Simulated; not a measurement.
# Collinear magnetic orders of AsRu

Wanted: the moments of AsRu and the energy of each order that was tried.

Program: an electronic-structure code. Level of theory: r²SCAN; plane-wave spin-polarised DFT, collinear, default PAW files, self-consistent single point. Results are calculated unless marked as measured.

Most raw output is cut from this account.

### 1. The structure

The structure is orthorhombic, space group Pnma (No. 62). Conventional cell: a = 5.732 Å, b = 3.343 Å, c = 6.369 Å, α = 90.00°, β = 90.00°, γ = 90.00°. As has 6 Ru at 2.44 to 2.60 Å nearest. Nearest to Ru lie 6 As at 2.44 to 2.60 Å. Farther neighbours are not listed.

### 2. Order 1, typed as ferro ++++

The first start has every moment pointing the same way.

Contents of input.yaml:

```yaml
crystal:
  lattice:
    - [5.7315034, 0.0, 0.0]
    - [0.0, 3.34277818, 0.0]
    - [0.0, 0.0, 6.36869092]
  atoms:
    - { symbol: As, position: [0.69622015, 0.25, 0.06990481] }
    - { symbol: As, position: [0.30377985, 0.75, 0.93009519] }
    - { symbol: As, position: [0.19622015, 0.25, 0.43009519] }
    - { symbol: As, position: [0.80377985, 0.75, 0.56990481] }
    - { symbol: Ru, position: [0.49457089, 0.25, 0.70446356], spin: 1.5 }
    - { symbol: Ru, position: [0.50542911, 0.75, 0.29553644], spin: 1.5 }
    - { symbol: Ru, position: [0.99457089, 0.25, 0.79553644], spin: 1.5 }
    - { symbol: Ru, position: [0.00542911, 0.75, 0.20446356], spin: 1.5 }
magnetization:
  spin_polarized: true
kpoints:
  mp_grid: { grid: [8, 12, 6] }
hamiltonian:
  xc: r2scan
scf:
  occupations: { method: fermi_dirac, width: 0.05 }
  lower_state_search: "off"
checkpoint:
  write: ground.run
  compress: false
  write_wavefunctions: false
  write_every: 100000
```

Started as:

```console
> dft run input.yaml --threads 4 --pin off --max-ram 8192MiB --backend cpu --events-out ev --progress --plain --runs-dir out
```

It took 2.3 min on 4 threads of Arm Neoverse V2, shared host; peak memory 2.3 GiB; 9.1 min of CPU time.

Site moment by atom:

```
atom  site moment (μB)
 As1            -0.002
 As2            -0.002
 As3            -0.002
 As4            -0.002
 Ru5             0.275
 Ru6             0.275
 Ru7             0.275
 Ru8             0.275
```

The run ends ferromagnetic, with moments up to 0.275 μB.

### 3. Order 2, typed as antiferro ++−−

Opposed moments come next; the k mesh has the same density, so that energies compare.

input.yaml: that of step 2 with these lines changed.

```diff
@@ -12,4 +12,4 @@
     - { symbol: Ru, position: [0.50542911, 0.75, 0.29553644], spin: 1.5 }
-    - { symbol: Ru, position: [0.99457089, 0.25, 0.79553644], spin: 1.5 }
-    - { symbol: Ru, position: [0.00542911, 0.75, 0.20446356], spin: 1.5 }
+    - { symbol: Ru, position: [0.99457089, 0.25, 0.79553644], spin: -1.5 }
+    - { symbol: Ru, position: [0.00542911, 0.75, 0.20446356], spin: -1.5 }
 magnetization:
```

Run time: 3.1 min. Hardware: 4 threads; peak memory 2.8 GiB; 12 min of CPU time.

Site moment by atom:

```
atom  site moment (μB)
 As1             0.000
 As2             0.000
 As3             0.000
 As4             0.000
 Ru5             0.309
 Ru6             0.309
 Ru7            -0.309
 Ru8            -0.309
```

The run ends antiferromagnetic, with moments up to 0.309 μB, 1.23 meV an atom below the first run in free energy.

### 4. Start 3: antiferro +−+−

The density is converged from the given moments; the state reached depends on that start.

input.yaml: that of step 3 with these lines changed.

```diff
@@ -11,4 +11,4 @@
     - { symbol: Ru, position: [0.49457089, 0.25, 0.70446356], spin: 1.5 }
-    - { symbol: Ru, position: [0.50542911, 0.75, 0.29553644], spin: 1.5 }
-    - { symbol: Ru, position: [0.99457089, 0.25, 0.79553644], spin: -1.5 }
+    - { symbol: Ru, position: [0.50542911, 0.75, 0.29553644], spin: -1.5 }
+    - { symbol: Ru, position: [0.99457089, 0.25, 0.79553644], spin: 1.5 }
     - { symbol: Ru, position: [0.00542911, 0.75, 0.20446356], spin: -1.5 }
```

Wall time 4.2 min (4 threads); peak memory 2.4 GiB; 17 min of CPU time.

Site moment by atom:

```
atom  site moment (μB)
 As1            -0.010
 As2             0.010
 As3            -0.010
 As4             0.010
 Ru5             0.320
 Ru6            -0.320
 Ru7             0.320
 Ru8            -0.320
```

The run ends antiferromagnetic, with moments up to 0.320 μB, 5.60 meV an atom below the first run in free energy.

### 5. Run 4 (antiferro q=(1/2,0,0) +−+−−+−+)

Wavevectors q are in fractions of the reciprocal vectors of the first cell as typed.

This order needs a doubled cell of 16 atoms.

Contents of input.yaml:

```yaml
crystal:
  lattice:
    - [11.4630068, 0.0, 0.0]
    - [0.0, 3.34277818, 0.0]
    - [0.0, 0.0, 6.36869092]
  atoms:
    - { symbol: As, position: [0.348110075, 0.25, 0.06990481] }
    - { symbol: As, position: [0.848110075, 0.25, 0.06990481] }
    - { symbol: As, position: [0.151889925, 0.75, 0.93009519] }
    - { symbol: As, position: [0.651889925, 0.75, 0.93009519] }
    - { symbol: As, position: [0.098110075, 0.25, 0.43009519] }
    - { symbol: As, position: [0.598110075, 0.25, 0.43009519] }
    - { symbol: As, position: [0.401889925, 0.75, 0.56990481] }
    - { symbol: As, position: [0.901889925, 0.75, 0.56990481] }
    - { symbol: Ru, position: [0.247285445, 0.25, 0.70446356], spin: 1.5 }
    - { symbol: Ru, position: [0.747285445, 0.25, 0.70446356], spin: -1.5 }
    - { symbol: Ru, position: [0.252714555, 0.75, 0.29553644], spin: 1.5 }
    - { symbol: Ru, position: [0.752714555, 0.75, 0.29553644], spin: -1.5 }
    - { symbol: Ru, position: [0.497285445, 0.25, 0.79553644], spin: -1.5 }
    - { symbol: Ru, position: [0.997285445, 0.25, 0.79553644], spin: 1.5 }
    - { symbol: Ru, position: [0.002714555, 0.75, 0.20446356], spin: -1.5 }
    - { symbol: Ru, position: [0.502714555, 0.75, 0.20446356], spin: 1.5 }
magnetization:
  spin_polarized: true
kpoints:
  mp_grid: { grid: [4, 12, 6] }
hamiltonian:
  xc: r2scan
scf:
  occupations: { method: fermi_dirac, width: 0.05 }
  lower_state_search: "off"
checkpoint:
  write: ground.run
  compress: false
  write_wavefunctions: false
  write_every: 100000
```

Elapsed: 3.5 min, on 4 threads; peak memory 5.3 GiB; 14 min of CPU time.

The run ends antiferromagnetic, with moments up to 0.319 μB, 2.20 meV an atom below the first run in free energy.

### 6. The states side by side

Lowest of the starts tried; no proof of the ground state. Ranking, by row:

```
                   typed order        final state  order kept  energy over the lowest (meV an atom)  energy (meV a magnetic atom)  largest moment (μB)  net moment (μB a cell)  atoms
                antiferro +-+-  antiferromagnetic         yes                                     0                             0                 0.32                       0      8
antiferro q=(1/2,0,0) +-+--+-+  antiferromagnetic         yes                                 3.398                         6.796                0.319                       0     16
                antiferro ++--  antiferromagnetic         yes                                 4.373                         8.747                0.309                       0      8
                    ferro ++++      ferromagnetic         yes                                 5.599                          11.2                0.275                   1.195      8
```

### 7. Summary of results

- lowest state found: antiferromagnetic (typed antiferro +−+−)
- largest site moment in that state: 0.320 μB
- net moment a cell in that state: 0 μB
- next state: antiferromagnetic, 6.80 meV a magnetic atom higher

What this shows: Of the runs that finished, the antiferromagnetic state from the start «antiferro +−+−» lies lowest, with moments up to 0.320 μB, 6.8 meV a magnetic atom below the next, another antiferromagnetic state. The moment on Ru5 and its copies runs from 0.27 to 0.320 μB over the orders, a modest change.

Caveats: Only free energies at a smearing of 0.05 eV are compared; with states at the Fermi level the differences shift at zero width. Only 4 distinct end states were reached, which is no proof of the ground state: further patterns and wavevectors are not in the ranking. The cell is a computed entry of a database, at its computed volume; whether it is the phase that this substance takes at low temperature was not checked, so the results belong to this structure alone. The self-consistent state leaves out spin–orbit coupling, though moments sit on 4d or 5d atoms. The program's own search for lower states was off in the run that this rests on.

[Logs and program files are shortened in this print: banners, set-up blocks, solver, clock and traceback lines can be left out without a mark of their own.]

[Logs are printed without paths, hosts, clocks, repeated set-up lines and the standing remarks that a program may print on its own settings, such as how far it seeks lower states.]

[Hosts, paths, dates, database ids (printed as entryN), source tags and the programs' standing remarks are cut or masked in the printed files.]

[Where a cell is said to come from a database of computed structures, the database is the Materials Project.]
